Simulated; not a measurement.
# AlH3 (R-3c): V_Al, q = 0, part 2 of 2

One charge state (0) of a vacancy in AlH3 (R-3c), run in a cell of 64 host atoms with 1 Al taken out.

Plane-wave PAW DFT, PBEsol; relaxation and single points of a defect supercell.

So far. Step 2 (Relaxation, PBEsol): Among the atoms that came to bonding distance: H23–H13 0.89 Å (from 2.46); H28–H43 0.89 Å (from 2.46); H56–H38 0.78 Å (from 2.42).

### Step 3. Single point

Level of this step: plane-wave PAW DFT, PBEsol; single point of a neutral defect supercell on the structure relaxed with PBEsol.

Defect states can disperse in a cell of this size, so the energy is taken again at a 2×2×2 shifted mesh, on the relaxed structure. This run also reports how far each state near the gap is spread, and the spin density at the nuclei.

The sampling is now a 2×2×2 shifted mesh.

The input, q0_M3.point/input.yaml:

```yaml
crystal:
  checkpoint: "../q0_M3.relax_smeared.run"
  host: checkpoint
basis:
  ecutwfc: 420
  xc_grid: 2
hamiltonian:
  xc: pbesol
kpoints:
  mp_grid: { grid: [2, 2, 2], shift: [0.5, 0.5, 0.5] }
magnetization:
  spin_polarized: true
  initial_magnetization: 3
  spin_locking: { lock_magnetization: hard }
scf:
  occupations: { method: fermi_dirac, width: 0.01 }
  max_iter: 100
output:
  forces: true
  eigenvalues: true
  charged_corrections:
    epsilon: [4.97, 4.97, 5.17]
    static_epsilon: [11.61, 11.61, 14.44]
    defect_position: [0.5, 0.5, 0.5]
  eigenstates: { localisation: true }
  populations: true
  efg: {}
checkpoint:
  read: "../q0_M3.relax_smeared.run"
  write: "../q0_M3.point.run"
  compress: false
  write_wavefunctions: false
  write_every: 100000
```

Command:

```
> dft run input.yaml --threads 2 --pin off --max-ram 3768MiB --backend cpu --events-out ev --progress --plain --runs-dir out
```

Numbers of over 12 decimals in the logs are rounded to 6 here.

Log:

```text
[...]
crystal.checkpoint: the structure is that of <dir>, a `relax` run, at its step 51: its result, under pbesol at a charge of 0 e; 63 atoms read, 0 with a starting moment; crystal.structure_sha256 for this input is
[...]
Crystal: 63 atoms, lattice volume = 513.518 Å³
Basis set: ecut = 420 eV, 10017 PW (Γ), exchange–correlation on 128×128×128 points (8 copies of the dense FFT grid, shifted against one another)
Bands: 111, of which v1, the nominal top of the filled ones, is band 47 counted from 1 (46 counted from 0)
Symmetry: 1 space group operations
[...]
k-points: 4 of 8 (time reversal used)
[...]
Starting moments: Σ|m| = 3 μB on 63 of 63 sites; this step starts from the density that it was given
[...]
SCF iter   7: F=-8613.686101 eV  HF=-8613.686101 eV  |F-HF|=1.03e-8  |Δ(HF+E_count)|=   2.60e-7  Δρ=6.27e-7 (↑6.27e-7 ↓5.19e-7)  dr2=1.18e-8  dr2_m=3.52e-10  M=3.000 μB ∫|m|=3.022 μB  ethr=1.08e-10  ⟨swp⟩=11.9  Hψ=5658  notcnv=0
SCF 1 converged in 7 iterations: F = -8613.686101 eV  dr2 = 1.18e-8
[...]
SCF converged after 7 iterations
Stability checked in part: among states of this total moment the steps that led to this state did not find it unstable. No probe was made; neither looks for a lower state of another moment (fixed_total_moment; see scf.lower_state_search)
Magnetization: 3.0000 μB (48.0000 up, 45.0000 down)
Absolute magnetization: 3.0223 μB (∫|ρ↑−ρ↓|, with the PAW one-centre terms)
[...]
Per-site moments (μB) at R_I (Å): [(0.012450, 0.714217), (0.010695, 0.700942), (0.00316928, 0.714299), [... 60 left out ...]
Free energy (F): -8613.686101 eV
[...]
Internal energy: -8613.685027 eV  (E = F + TS)
E sigma→0 (E₀):  -8613.685564 eV
Entropy (-TS):   -0.001074 eV (-0.017 meV/atom)
Fermi energy:    4.242875 (↑ 4.751556, ↓ 2.473657) eV
[...]
--- Forces (eV/Å), atoms counted from 1 ---
  atom   1  Al     0.03088101     0.03656507    -0.13287482
  atom   2  Al    -0.00141787     0.02364834    -0.00280094
  [... 10 atoms left out ...]
  atom  13  H     -0.02221764     0.13664734     0.05753854
  [... 7 atoms left out ...]
  atom  21  H     -0.05628937    -0.13772417    -0.01159977
  [... 1 atom left out ...]
  atom  23  H      0.08411069    -0.06957187     0.12512706
  [... 3 atoms left out ...]
  atom  27  H      0.03300853    -0.09167595     0.06550390
  atom  28  H      0.10913817     0.03602294    -0.04816412
  [... 9 atoms left out ...]
  atom  38  H      0.02323887    -0.02424003     0.09361132
  atom  39  H     -0.03222965     0.02823681     0.00900091
  [... 3 atoms left out ...]
  atom  43  H     -0.11266313     0.04497701    -0.07003715
  [... 8 atoms left out ...]
  atom  52  H     -0.03078484     0.06360081     0.00194950
  [... 3 atoms left out ...]
  atom  56  H     -0.02412409    -0.07209086    -0.01071757
  [... 7 atoms left out ...]
  max |Σ_I F_I| component: 2.31e-5 eV/Å
--- PAW observables at the nuclei: V_zz in 10²¹ V/m², potentials from the cell's mean, atoms counted from 1 ---
  [... 24 lines on atoms farther from the defect left out ...]
  atom  13  H  V_zz =    +1.391850   η = 0.1347   by run symmetry: allowed
            electrostatic potential = -36.964025 V   contact ρ = 2.662716 e/Å³   contact ρ_s (e/Å³): all electrons +0.256306, valence +0.257146
  [... 14 lines on atoms farther from the defect left out ...]
  atom  21  H  V_zz =    +1.065649   η = 0.2629   by run symmetry: allowed
[...]
atom  23  H  V_zz =    +1.600135   η = 0.0208   by run symmetry: allowed
[...]
atom  27  H  V_zz =    +1.020587   η = 0.2667   by run symmetry: allowed
[...]
atom  28  H  V_zz =    +1.526145   η = 0.0334   by run symmetry: allowed
[...]
atom  38  H  V_zz =    +2.498568   η = 0.1373   by run symmetry: allowed
[...]
atom  39  H  V_zz =    +1.049001   η = 0.2601   by run symmetry: allowed
[...]
atom  43  H  V_zz =    +1.385263   η = 0.1501   by run symmetry: allowed
[...]
atom  52  H  V_zz =    +0.878242   η = 0.3397   by run symmetry: allowed
[...]
atom  56  H  V_zz =    +2.492752   η = 0.1162   by run symmetry: allowed
[...]
--- Band table (eV; the first three rows and the last of 8) ---
[...]
[... further k-points left out ...]
--- Löwdin populations: 63 sites ---
  site symbol       q [e]    m [muB]
     0     Al      2.3778     0.0703
     1     Al      2.3791     0.0724
  [... 10 atoms left out ...]
    12      H      1.0069     0.1334
  [... 7 atoms left out ...]
    20      H      1.1937     0.0076
  [... 1 atom left out ...]
    22      H      1.0427     0.0970
  [... 3 atoms left out ...]
    26      H      1.1855     0.0096
    27      H      1.0314     0.1026
  [... 9 atoms left out ...]
    37      H      0.9424     0.0038
    38      H      1.1917     0.0019
  [... 3 atoms left out ...]
    42      H      1.0168     0.1318
  [... 8 atoms left out ...]
    51      H      1.1902     0.0003
  [... 3 atoms left out ...]
    55      H      0.9302     0.0055
  [... 7 atoms left out ...]
  spilling = 0.009814 (of n_electrons = 93.000000)
```

The job ended after 62 s (2 threads of Arm Neoverse V1, shared host; peak memory 1.2 GiB).

In the SCF lines HF is the Harris–Foulkes energy and dr2 the Hartree energy of the density residual, in eV; the loop may stop once dr2 is under the threshold and the program's other checks hold. Hψ counts applications of the Hamiltonian.

Under PBEsol at a 2×2×2 shifted mesh the largest force component on this structure is 0.31 eV/Å, so it isn't at rest in these settings.

From eigenstates.tsv, first k-point; energies on the run's zero. The participation number counts the atoms that a state is spread over, of 63; bands count from 0.

| spin | band | energy (eV) | occupation | participation | largest share on | share |
| --- | --- | --- | --- | --- | --- | --- |
| down | 39 | 0.551 | 1.00 | 36.3 | H22 | 0.06 |
| down | 40 | 0.638 | 1.00 | 33.4 | H63 | 0.06 |
| down | 41 | 0.675 | 1.00 | 32.0 | H6 | 0.08 |
| down | 42 | 0.952 | 1.00 | 36.5 | H35 | 0.05 |
| down | 43 | 0.973 | 1.00 | 24.4 | H4 | 0.08 |
| down | 44 | 0.997 | 1.00 | 28.8 | H3 | 0.09 |
| down | 45 | 4.138 | 0.00 | 26.6 | H13 | 0.10 |
| down | 46 | 4.230 | 0.00 | 26.7 | H43 | 0.10 |
| down | 47 | 4.344 | 0.00 | 46.9 | Al49 | 0.04 |
| down | 48 | 4.957 | 0.00 | 57.6 | Al2 | 0.03 |
| down | 49 | 5.102 | 0.00 | 51.7 | Al49 | 0.04 |
| up | 42 | 0.884 | 1.00 | 34.5 | H44 | 0.06 |
| up | 43 | 0.920 | 1.00 | 25.1 | H61 | 0.09 |
| up | 44 | 0.943 | 1.00 | 26.1 | H3 | 0.09 |
| up | 45 | 3.364 | 1.00 | 20.4 | H13 | 0.12 |
| up | 46 | 3.481 | 1.00 | 21.2 | H43 | 0.12 |
| up | 47 | 4.136 | 1.00 | 46.2 | Al49 | 0.05 |
| up | 48 | 4.780 | 0.06 | 58.6 | Al2 | 0.03 |
| up | 49 | 4.877 | 0.00 | 52.0 | Al49 | 0.05 |
| up | 50 | 5.017 | 0.00 | 55.1 | Al49 | 0.03 |
| up | 51 | 5.343 | 0.00 | 53.5 | Al33 | 0.04 |
| up | 52 | 5.486 | 0.00 | 54.8 | H21 | 0.03 |

Under PBEsol at the first k-point of a 2×2×2 shifted mesh, the highest filled state is spin up, spread over 46 of 63 atoms, and the lowest empty one, 0.00 eV above it, is spin down, spread over 27 of 63 atoms.

Valence electrons by atom (Löwdin), nearest atoms first, with the excess over far atoms of the same element, which can also hold differences between inequivalent host sites (the log counts sites from 0):

| atom | distance from the centre (Å) | electrons | excess |
| --- | --- | --- | --- |
| H13 | 1.38 | 1.007 | -0.188 |
| H43 | 1.40 | 1.017 | -0.178 |
| H28 | 1.50 | 1.031 | -0.163 |
| H23 | 1.58 | 1.043 | -0.152 |
| H38 | 1.73 | 0.942 | -0.252 |
| H56 | 1.77 | 0.930 | -0.265 |
| H27 | 3.00 | 1.185 | -0.009 |
| H52 | 3.02 | 1.190 | -0.005 |

The atoms' spheres hold 0.68 of the 3 μB, none over 0.03 μB.

Isotropic hyperfine couplings from the contact spin densities (Fermi contact term with core polarisation, no dipolar part), the largest:

| atom | isotope | distance from the centre (Å) | contact spin density (e/Å³) | A (MHz) |
| --- | --- | --- | --- | --- |
| Al9 | 27Al | 3.17 | 3.10 | 178.5 |
| Al25 | 27Al | 3.19 | 3.00 | 172.8 |
| Al17 | 27Al | 3.22 | 2.93 | 168.7 |
| Al41 | 27Al | 3.28 | 2.70 | 155.5 |
| Al49 | 27Al | 3.50 | 2.43 | 140.0 |
| Al18 | 27Al | 4.33 | 2.10 | 120.7 |
| Al26 | 27Al | 4.64 | 2.02 | 116.3 |
| Al10 | 27Al | 4.33 | 1.99 | 114.7 |
| Al34 | 27Al | 4.32 | 1.99 | 114.4 |
| Al57 | 27Al | 5.37 | 1.88 | 108.3 |

From the caveats of place-levels on the PBEsol run of this state at a 2×2×2 shifted mesh, each cut to its opening words:

- charge 0 (3 μB): its alignment with the host at atomic sites is doubtful: the mean over the far sites moves by +0.0627 eV from their farther parts to their nearer, more than [...]
- charge 0 (3 μB): its sublattices stand up to 0.0301 Å off the host's, which by the two runs' forces adds about -0.02 eV to its energy against the host's, and moves the band [...]
- charge 0 (3 μB): its displacements don't fall off away from the defect: farther atoms stand 0.054 Å off the host's places
- charge 0 (3 μB): its moments are held at its close (magnetization.spin_locking), by a field of 0.495 eV a Bohr magneton, and its energy and levels are of the state that this [...]

### Step 4. Outcome

| Item | Value |
| --- | --- |
| charge | 0 |
| total moment | 3.00 μB, locked in the input |
| energy over the lowest state of this charge, uncorrected | 2.10 eV |
| energy gained in the first finished relaxation of this state as set up | 3.76 eV, from the randomly displaced start |
| largest displacement from the ideal sites | 2.19 Å |
| atoms nearest to the centre | H 1.38, H 1.40, H 1.50, H 1.58, H 1.73, H 1.77 Å |
| highest filled state at the first k-point | spin up, spread over 46 of 63 atoms |
| lowest empty state at the first k-point | 0.00 eV above it, spin down, spread over 27 of 63 atoms |

What this shows: At charge 0 the cell relaxes by 3.76 eV from its start (a figure that depends in part on that start) in its first finished relaxation; after the last one (PBEsol) atoms stand up to 2.19 Å from the ideal sites; at the first k-point the highest filled state is spread over 46 of 63 atoms and the lowest empty one lies 0.00 eV above it. place-levels (PBEsol) holds charge 0 at 1 μB (lowest) and 3 μB (2.10 eV over the lowest), and puts (+1/0) at 2.43 eV (with band filling) (no change of the lowest state) and (0/−1) at 2.16 eV (with band filling) (no change of the lowest state) above the valence top, with a gap of 2.33 eV. Another run of this charge, with another spin or start, lies 2.10 eV lower under PBEsol at a 2×2×2 shifted mesh, so this is not the ground state. The energy fell by 3.758 eV from the randomly displaced start; against the sites as typed, H56 ends farthest off, by 2.19 Å, once the mean shift is taken out. Under PBEsol the spin or a carrier reads as spread out; as far as it is, those hyperfine couplings shrink as the cell grows and aren't those of a centre alone. Fixed occupations did not converge here, and a width of 0.01 eV did. Limits: the images are only 8.7 Å apart; PBEsol makes the gap too small and tends to spread out bound carriers; force components of up to 0.31 eV/Å remain in a run at the final settings.

[Logs are printed without paths, hosts, clocks, repeated set-up lines and the standing remarks that a program may print on its own settings, such as how far it seeks lower states.]

[Hosts, paths, dates, database ids (printed as entryN), source tags and the programs' standing remarks are cut or masked in the printed files.]

[A defect's name tells the site on which it was built; relaxed atoms can leave that site.]

[For some hosts the program warned that the k-mesh of the response run may be too coarse for force constants and the static dielectric constant; such warnings are not shown here.]
